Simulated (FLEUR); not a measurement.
Computed results, one entry a study.

GdSe: which magnetic order is lowest. Symmetry: Fm-3m, No. 225, cubic system. The conventional cell has a = 5.771 Å, b = 5.771 Å, c = 5.771 Å, α = 90.00°, β = 90.00°, γ = 90.00°. Nearest to Gd lie 6 Se at 2.89 Å. Se has 6 Gd at 2.89 Å nearest. Farther neighbours and most contacts between anions are not listed. The calculation used PBE with U = 6 eV on Gd f; all-electron FLAPW, Dirac cores, scalar-relativistic bands in FLEUR MaX-R8.1, with kmax 3.6 1/bohr, gmax 10.8 1/bohr, muffin tin radii Gd: 2.66, Se: 2.66 bohr, lmax Gd: [10, 8], Se: [10, 8], hist occupations, smearing width 0.05 eV, mixer Anderson, mixing 0.05, max iterations 120, stop 0.0001 me/bohr³, collinear spin, 8×8×4 k-mesh, double counting FLL, mesh matched on, seeded occupations whole cubic f orbitals, Hund's first rule, starting moments 7 -7 0 0 μB in one of its runs. The lowest state found is antiferromagnetic (initial antiferro q=(0,0,1/2) +-). The largest site spin moment is 7.23 μB and the next finished state is antiferromagnetic, 26.9 meV a seeded atom higher. The spinless run over the lowest (under a U no clean measure of the moments) is 9059 meV a seeded atom. It took 4 runs, 4.1 min in all on 4 MPI ranks of Intel Xeon Platinum 8488C (Sapphire Rapids), shared host (the runs of this entry). The lowest state found is antiferromagnetic, reached from the start antiferro q=(0,0,1/2) +-, with moments up to 7.23 μB. The next finished state costs 27 meV a seeded atom. Only 4 starts were tried; other patterns of signs, canted and longer-period orders were not.

```xyz
4
Lattice="0.0000 2.8855 2.8855 2.8855 0.0000 2.8855 5.7710 5.7710 0.0000" Properties=species:S:1:pos:R:3 pbc="T T T"
Gd    0.0000    0.0000    0.0000
Gd    2.8855    2.8855    0.0000
Se    2.8855    2.8855    2.8855
Se    5.7710    5.7710    2.8855
```

[Logs and program files are shortened in this print: banners, set-up blocks, solver, clock and traceback lines can be left out without a mark of their own.]

[Logs are printed without paths, hosts, clocks, repeated set-up lines and the standing remarks that a program may print on its own settings, such as how far it seeks lower states.]

[Hosts, paths, dates, database ids (printed as entryN), source tags and the programs' standing remarks are cut or masked in the printed files.]

[Where a cell is said to come from a database of computed structures, the database is the Materials Project.]
